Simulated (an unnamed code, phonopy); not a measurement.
### RbBr (Fm-3m): a volume series of phonon spectra

The structure is cubic, space group Fm-3m (No. 225). The conventional cell has a = 6.668 Å, b = 6.668 Å, c = 6.668 Å, α = 90.00°, β = 90.00°, γ = 90.00°. Nearest to Rb lie 6 Br at 3.33 Å. Nearest to Br lie 6 Rb at 3.33 Å. Farther neighbours and most contacts between anions are not listed.

```
Rb Br
1.0
     0.00000    3.33421    3.33421
     3.33421    0.00000    3.33421
     3.33421    3.33421    0.00000
Rb Br
1 1
Direct
  0.00000 0.00000 0.00000
  0.50000 0.50000 0.50000
```

* method: DFT LDA, scalar-relativistic, plane waves, PAW
* program: the unnamed code and phonopy 4.10.0
* settings of one run: cutoff 420 eV, 8×8×8 k-mesh, fixed occupations, 4×4×4 q-mesh
* cost: 14 runs, 9.3 min in all on 4 threads of Arm Neoverse V1, shared host (the runs of this entry)
* notes: The database entry behind the starting cell differs from later determinations by our own check (about 0.5 % short).
* volume expansion coefficient at 300 K: 111.0 1e-6/K
* isothermal bulk modulus at 300 K: 15.13 GPa
* C_P at 300 K: 25.98 J/mol-atom/K
* Grüneisen parameter at 300 K: 1.567
* mean mode Grüneisen parameter at 300 K: 1.46

Near room temperature RbBr expands by 111 × 10⁻⁶/K in volume by LDA, with C_P = 26.0 J/(mol K) per mole of atoms and B_T = 15.1 GPa. The table stops at 375 K because beyond it the fitted volume comes within 1 % of the largest computed cell, where the fit loses its support.

[Logs are printed without paths, hosts, clocks, repeated set-up lines and the standing remarks that a program may print on its own settings, such as how far it seeks lower states.]

[Hosts, paths, dates, database ids (printed as entryN), source tags and the programs' standing remarks are cut or masked in the printed files.]

[A step with changed settings may run another functional than the one named; its input shows which.]
